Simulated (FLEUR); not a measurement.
# Collinear magnetic orders of GdTe with FLEUR

A self-consistent run ends on one state, which hangs on the start. Several orders of GdTe are started in FLEUR and their energies compared.

Main program and level: FLEUR MaX-R8.1; LDA (VWN) with U = 6.7 eV, J = 0.7 eV on Gd f; all-electron FLAPW, Dirac cores, scalar-relativistic bands.

## 1. The starting structure

It takes space group Fm-3m (No. 225, cubic). The conventional cell has a = 6.226 Å, b = 6.226 Å, c = 6.226 Å, α = 90.00°, β = 90.00°, γ = 90.00°. Gd has 6 Te at 3.11 Å nearest. Te has 6 Gd at 3.11 Å nearest. Farther neighbours and most contacts between anions are not listed.

The cell comes from a database of computed structures and need not be the stable phase.

## 2. Run 1 (ferro +)

The parallel start is the test of whether parallel moments hold. The U counters the self-interaction that shrinks the moments of a localised shell.

The file n_mmp_mat seeds the f occupations with whole cubic orbitals by Hund's first rule, so that the U acts from the first pass. inpgen writes inp.xml from crystal.txt; cutoffs, mixing, functional, smearing and local orbitals are then set in the file. The k list default-1 (kpts.xml, not shown) is a Γ-centred 6×6×6 mesh; where the ranks do not divide the number of points, some are split in two of half the weight.

inp.xml

```
<?xml version="1.0" encoding="UTF-8" standalone="no"?>
<fleurInput fleurInputVersion="0.39">
   <comment>
      GdTe
   </comment>
   <calculationSetup>
      <cutoffs Kmax="3.6" Gmax="10.8" GmaxXC="10.8" numbands="0"/>
      <scfLoop itmax="130" minDistance="0.0001" maxIterBroyd="15" imix="Anderson" alpha="0.05" precondParam="0.0" spinf="2.0" sdNocoIR="T"/>
      <coreElectrons ctail="T" frcor="F" kcrel="0" coretail_lmax="0"/>
      <xcFunctional name="vwn" relativisticCorrections="F"/>
      <magnetism jspins="2"/>
      <soc l_soc="F" theta="0.0" phi="0.0" spav="F"/>
      <expertModes spex="0" secvar="F"/>
      <geometryOptimization l_f="F" forcealpha="1.0" forcemix="BFGS" epsdisp="0.00001" epsforce="0.00001"/>
      <ldaU l_linMix="F" mixParam="0.05" spinf="1.0"/>
   </calculationSetup>
   <cell>
      <bzIntegration valenceElectrons="34.0" mode="hist" fermiSmearingEnergy="0.00293995">
         <kPointListSelection listName="default-1"/>
         <xi:include xmlns:xi="http://www.w3.org/2001/XInclude" href="kpts.xml"> </xi:include>
      </bzIntegration>
      <xi:include xmlns:xi="http://www.w3.org/2001/XInclude" href="sym.xml"> </xi:include>
      <bulkLattice scale="1.0">
         <bravaisMatrix>
            <row-1>    0.0000000000000000     5.8825827481224611     5.8825827481224611</row-1>
            <row-2>    5.8825827481224611     0.0000000000000000     5.8825827481224611</row-2>
            <row-3>    5.8825827481224611     5.8825827481224611     0.0000000000000000</row-3>
         </bravaisMatrix>
      </bulkLattice>
   </cell>
   <atomSpecies>
      <species name="Gadolinium7.000" element="Gd" atomicNumber="64">
         <mtSphere radius="2.8" gridPoints="925" logIncrement="0.014"/>
         <atomicCutoffs lmax="10" lnonsphr="8"/>
         <electronConfig flipSpins="F">
            <coreConfig>(1s1/2) (2s1/2) (2p1/2) (2p3/2) (3s1/2) (3p1/2) (3p3/2) (4s1/2) (3d3/2) (3d5/2) (4p1/2) (4p3/2) (4d3/2) (4d5/2)</coreConfig>
            <valenceConfig>(5s1/2) (5p1/2) (5p3/2) (6s1/2) (4f5/2) (4f7/2) (5d3/2) (5d5/2)</valenceConfig>
            <stateOccupation state="(4f5/2)" spinUp="2.5" spinDown="0.5"/>
            <stateOccupation state="(4f7/2)" spinUp="4.0" spinDown="0.0"/>
            <stateOccupation state="(5d3/2)" spinUp="0.4" spinDown="0.0"/>
            <stateOccupation state="(5d5/2)" spinUp="0.6" spinDown="0.0"/>
         </electronConfig>
         <energyParameters s="6" p="6" d="5" f="4"/>
         <ldaU l="3" U="6.7" J="0.7" l_amf="F"/>
         <lo type="SCLO" l="0" n="5" eDeriv="0"/>
         <lo type="SCLO" l="1" n="5" eDeriv="0"/>
      </species>
      <species name="Tellurium (Te)" element="Te" atomicNumber="52">
         <mtSphere radius="2.8" gridPoints="925" logIncrement="0.014"/>
         <atomicCutoffs lmax="10" lnonsphr="8"/>
         <electronConfig flipSpins="F">
            <coreConfig>(1s1/2) (2s1/2) (2p1/2) (2p3/2) (3s1/2) (3p1/2) (3p3/2) (4s1/2) (3d3/2) (3d5/2) (4p1/2) (4p3/2)</coreConfig>
            <valenceConfig>(5s1/2) (4d3/2) (4d5/2) (5p1/2) (5p3/2)</valenceConfig>
            <stateOccupation state="(5p1/2)" spinUp="0.666667" spinDown="0.666667"/>
            <stateOccupation state="(5p3/2)" spinUp="1.333333" spinDown="1.333333"/>
         </electronConfig>
         <energyParameters s="5" p="5" d="5" f="4"/>
         <lo type="SCLO" l="2" n="4" eDeriv="0"/>
      </species>
   </atomSpecies>
   <atomGroups>
      <atomGroup species="Gadolinium7.000">
         <relPos label="                   1">.0000000000 .0000000000 .0000000000</relPos>
         <force calculate="T" relaxXYZ="TTT"/>
      </atomGroup>
      <atomGroup species="Tellurium (Te)">
         <relPos label="                   2">1.000/2.000 1.000/2.000 1.000/2.000</relPos>
         <force calculate="T" relaxXYZ="TTT"/>
      </atomGroup>
   </atomGroups>
   <output dos="F" band="F" slice="F">
      <bandDOS minEnergy="-.5*Htr" maxEnergy="0.5*Htr" sigma="0.015" storeEVData="T"/>
      <plotting iplot="0" polar="F">
         <plot TwoD="T" vec1="  1.0  0.0  0.0" vec2="  0.0  1.0  0.0" vec3="  0.0  0.0  1.0" zero="  0.0  0.0  0.0" file="plot"/>
      </plotting>
      <moessbauerParams electricFieldGradient="F" isomerShift="F" coreHyperfine="F" valenceHyperfine="F"/>
   </output>
</fleurInput>
```

crystal.txt

```
GdTe
&input film=F cartesian=F /
0.00000000000  3.11292873160  3.11292873160
3.11292873160  0.00000000000  3.11292873160
3.11292873160  3.11292873160  0.00000000000
1.8897261246
1.0 1.0 1.0

2
64 0.00000000000  0.00000000000  0.00000000000 : 7.000
52 0.50000000000  0.50000000000  0.50000000000

&kpt div1=6 div2=6 div3=6 gamma=T /
```

On the command line:

```sh
$ OMP_NUM_THREADS=1 inpgen -f crystal.txt > inpgen.log  # inp.xml is then edited as shown
$ OMP_NUM_THREADS=1 mpirun -n 4 fleur_MPI > fleur.log
```

What it wrote:

```text
Welcome to FLEUR        (www.flapw.de)
      MaX-Release 8.1          (www.max-centre.eu)

 ========== k-point set info ==========
 Selected k-point list: default-1
 k-point list type: mesh
 6 x 6 x 6
 Number of k points: 16

 ------------Calculation Setup---------------------------
 Number of MPI-tasks      :            4
 Number of PE/node        :            4
 Number of OMP-threads    :            1
 k-points in parallel     :            4
 pe's per k-point         :            1
 No of k-point loops      :            4
 Eigenvalue solver        :       lapack
 Number of basis functions:          352
 Approximate size of matrices (H+S) per k-point:         0.002 GB
 --------------------------------------------------------
 Iteration:     1   Distance:      20.17301515 me/bohr^3
 Iteration:     2   Distance:      19.25134044 me/bohr^3
 Iteration:     3   Distance:       3.03009685 me/bohr^3
 Iteration:     4   Distance:       0.97244835 me/bohr^3
 Iteration:     5   Distance:       0.52787352 me/bohr^3
 Iteration:     6   Distance:       0.14607968 me/bohr^3
 Iteration:     7   Distance:       0.12939017 me/bohr^3
 Iteration:     8   Distance:       0.07144902 me/bohr^3
 Iteration:     9   Distance:       0.01541100 me/bohr^3
 Iteration:    10   Distance:       0.01541382 me/bohr^3
 Iteration:    11   Distance:       0.00378340 me/bohr^3
 Iteration:    12   Distance:       0.00281915 me/bohr^3
 Iteration:    13   Distance:       0.00047320 me/bohr^3
 Iteration:    14   Distance:       0.00008477 me/bohr^3

 ********************************************************************
 Run finished successfully
 Stop message:
   all done
 ********************************************************************

--- out.xml (last complete iteration) ---
<iteration numberForCurrentRun="   14" overallNumber="   14">
         [... left out ...]
         <bandgap value="0.0080609922" units="eV"/>
         <sumValenceSingleParticleEnergies value="-15.2266531436" units="Htr"/>
         <FermiEnergy value="0.3272441481" units="Htr"/>
         <valenceDensity>
            <mtCharges spin="1">
               <mtCharge atomType="1" total="11.5788678" s="1.0674213" p="2.9805594" d="0.5510853" f="6.9772588"/>
               <mtCharge atomType="2" total="7.3550187" s="0.8096360" p="1.4891888" d="5.0462547" f="0.0077256"/>
            </mtCharges>
            <mtCharges spin="2">
               <mtCharge atomType="1" total="4.4232733" s="1.0583112" p="2.9590150" d="0.3635691" f="0.0398089"/>
               <mtCharge atomType="2" total="7.3887220" s="0.8137107" p="1.5353869" d="5.0327010" f="0.0054187"/>
            </mtCharges>
            <spinDependentCharge spin="1" total="20.6256924" interstitial="1.6918060" mtSpheres="18.9338864"/>
            <spinDependentCharge spin="2" total="13.3743076" interstitial="1.5623122" mtSpheres="11.8119954"/>
            <totalCharge value="34.0000000000"/>
         </valenceDensity>
         [... left out ...]
         <allElectronCharges>
            <spinDependentCharge spin="1" total="61.6256924" interstitial="1.6918784" mtSpheres="59.9338140"/>
            <spinDependentCharge spin="2" total="54.3743076" interstitial="1.5623858" mtSpheres="52.8119218"/>
            <totalCharge value="115.9999999823"/>
         </allElectronCharges>
         <magneticMomentsInMTSpheres units="muBohr">
            <globalMagMoment atomType="1" vec="0.00000   0.00000   7.15560"/>
            <localMagMoment atomType="1" vec="0.00000   0.00000   7.15560"/>
            <globalMagMoment atomType="2" vec="0.00000   0.00000  -0.03370"/>
            <localMagMoment atomType="2" vec="0.00000   0.00000  -0.03370"/>
         </magneticMomentsInMTSpheres>
         <moessbauerParams unitsHFF="kG" unitsIS="e/bohr^3" unitsEFG="Htr/bohr^2">
         </moessbauerParams>
         <totalEnergy value="   -18064.4384135107" units="Htr">
            <sumOfEigenvalues value="   -11061.5813958246">
               <coreElectrons value="-11046.3547426810"/>
               <valenceElectrons value="-15.2266531436"/>
            </sumOfEigenvalues>
            <densityCoulombPotentialIntegral value="-29983.4359327141"/>
            <densityEffectivePotentialIntegral value="-30531.8564015234"/>
            <chargeDenXCDenIntegral value="-413.3861765066"/>
            <FockExchangeEnergyValence value="0.0000000000"/>
            <FockExchangeEnergyCore value="0.0000000000"/>
            <atomTypeDependentContributions atomType="1">
               <electronNucleiInteractionDifferentMTs value="13836.0159120238"/>
               <MadelungTerm value="-30.4023558762"/>
            </atomTypeDependentContributions>
            <atomTypeDependentContributions atomType="2">
               <electronNucleiInteractionDifferentMTs value="8244.5414545053"/>
               <MadelungTerm value="-19.4163145277"/>
            </atomTypeDependentContributions>
            <dftUCorrection value="-0.7667605872"/>
            <tkbTimesEntropy value="0.0008679980"/>
            <freeEnergy value="-18064.4392815087"/>
            <extrapolationTo0K value="-18064.4388475097"/>
         </totalEnergy>
         <ldaUDensityMatrix>
            <densityMatrixFor spin="1" atomType="1" uIndex="1" l="3" U="6.70000000" J="0.70000000">
               (+0.99721,+0.00000) (+0.00000,+0.00000) (+0.00000,+0.00000) (+0.00000,+0.00000) (+0.00089,+0.00000) (+0.00000,+0.00000) (+0.00000,+0.00000)
               (+0.00000,+0.00000) (+0.99572,+0.00000) (+0.00000,+0.00000) (+0.00000,+0.00000) (+0.00000,+0.00000) (+0.00034,+0.00000) (+0.00000,+0.00000)
               (+0.00000,+0.00000) (+0.00000,+0.00000) (+0.99675,+0.00000) (+0.00000,+0.00000) (+0.00000,+0.00000) (+0.00000,+0.00000) (+0.00089,+0.00000)
               (+0.00000,+0.00000) (+0.00000,+0.00000) (+0.00000,+0.00000) (+0.99790,+0.00000) (+0.00000,+0.00000) (+0.00000,+0.00000) (+0.00000,+0.00000)
               (+0.00089,+0.00000) (+0.00000,+0.00000) (+0.00000,+0.00000) (+0.00000,+0.00000) (+0.99675,+0.00000) (+0.00000,+0.00000) (+0.00000,+0.00000)
               (+0.00000,+0.00000) (+0.00034,+0.00000) (+0.00000,+0.00000) (+0.00000,+0.00000) (+0.00000,+0.00000) (+0.99572,+0.00000) (+0.00000,+0.00000)
               (+0.00000,+0.00000) (+0.00000,+0.00000) (+0.00089,+0.00000) (+0.00000,+0.00000) (+0.00000,+0.00000) (+0.00000,+0.00000) (+0.99721,+0.00000)
            </densityMatrixFor>
            <densityMatrixFor spin="2" atomType="1" uIndex="1" l="3" U="6.70000000" J="0.70000000">
               (+0.00696,+0.00000) (+0.00000,+0.00000) (+0.00000,+0.00000) (+0.00000,+0.00000) (+0.00257,+0.00000) (+0.00000,+0.00000) (+0.00000,+0.00000)
               (+0.00000,+0.00000) (+0.00284,+0.00000) (+0.00000,+0.00000) (+0.00000,+0.00000) (+0.00000,+0.00000) (+0.00080,+0.00000) (+0.00000,+0.00000)
               (+0.00000,+0.00000) (+0.00000,+0.00000) (+0.00563,+0.00000) (+0.00000,+0.00000) (+0.00000,+0.00000) (+0.00000,+0.00000) (+0.00257,+0.00000)
               (+0.00000,+0.00000) (+0.00000,+0.00000) (+0.00000,+0.00000) (+0.00895,+0.00000) (+0.00000,+0.00000) (+0.00000,+0.00000) (+0.00000,+0.00000)
               (+0.00257,+0.00000) (+0.00000,+0.00000) (+0.00000,+0.00000) (+0.00000,+0.00000) (+0.00563,+0.00000) (+0.00000,+0.00000) (+0.00000,+0.00000)
               (+0.00000,+0.00000) (+0.00080,+0.00000) (+0.00000,+0.00000) (+0.00000,+0.00000) (+0.00000,+0.00000) (+0.00284,+0.00000) (+0.00000,+0.00000)
               (+0.00000,+0.00000) (+0.00000,+0.00000) (+0.00257,+0.00000) (+0.00000,+0.00000) (+0.00000,+0.00000) (+0.00000,+0.00000) (+0.00696,+0.00000)
            </densityMatrixFor>
         </ldaUDensityMatrix>
         <ldaUDensityMatrixConvergence>
            <distance spin="1" distance="0.000000"/>
            <distance spin="2" distance="0.000000"/>
         </ldaUDensityMatrixConvergence>
         <densityConvergence units="me/bohr^3">
            <chargeDensity spin="1" distance="0.0000596699"/>
            <chargeDensity spin="2" distance="0.0000574274"/>
            <overallChargeDensity distance="0.0000808145"/>
            <spinDensity distance="0.0000847693"/>
         </densityConvergence>
      </iteration>
```

Elapsed: 8.2 s, on 4 MPI ranks of Intel Xeon 6975P-C (Granite Rapids), shared host; peak memory 0.26 GiB; 32 s of CPU time.

Read from the output:

```
free energy                                                       : -491558.4346 eV
program's band gap on this mesh (in a metal only a level spacing) : 0.008061 eV
magnetization                                                     : 7.251 μB
final state                                                       : ferromagnetic
largest moment                                                    : 7.156 μB
```

After 14 cycles the largest moment stands at 7.16 μB.

(Continued in part 2 of 3.)

[Logs and program files are shortened in this print: banners, set-up blocks, solver, clock and traceback lines can be left out without a mark of their own.]

[Logs are printed without paths, hosts, clocks, repeated set-up lines and the standing remarks that a program may print on its own settings, such as how far it seeks lower states.]

[Hosts, paths, dates, database ids (printed as entryN), source tags and the programs' standing remarks are cut or masked in the printed files.]

[Where a cell is said to come from a database of computed structures, the database is the Materials Project.]
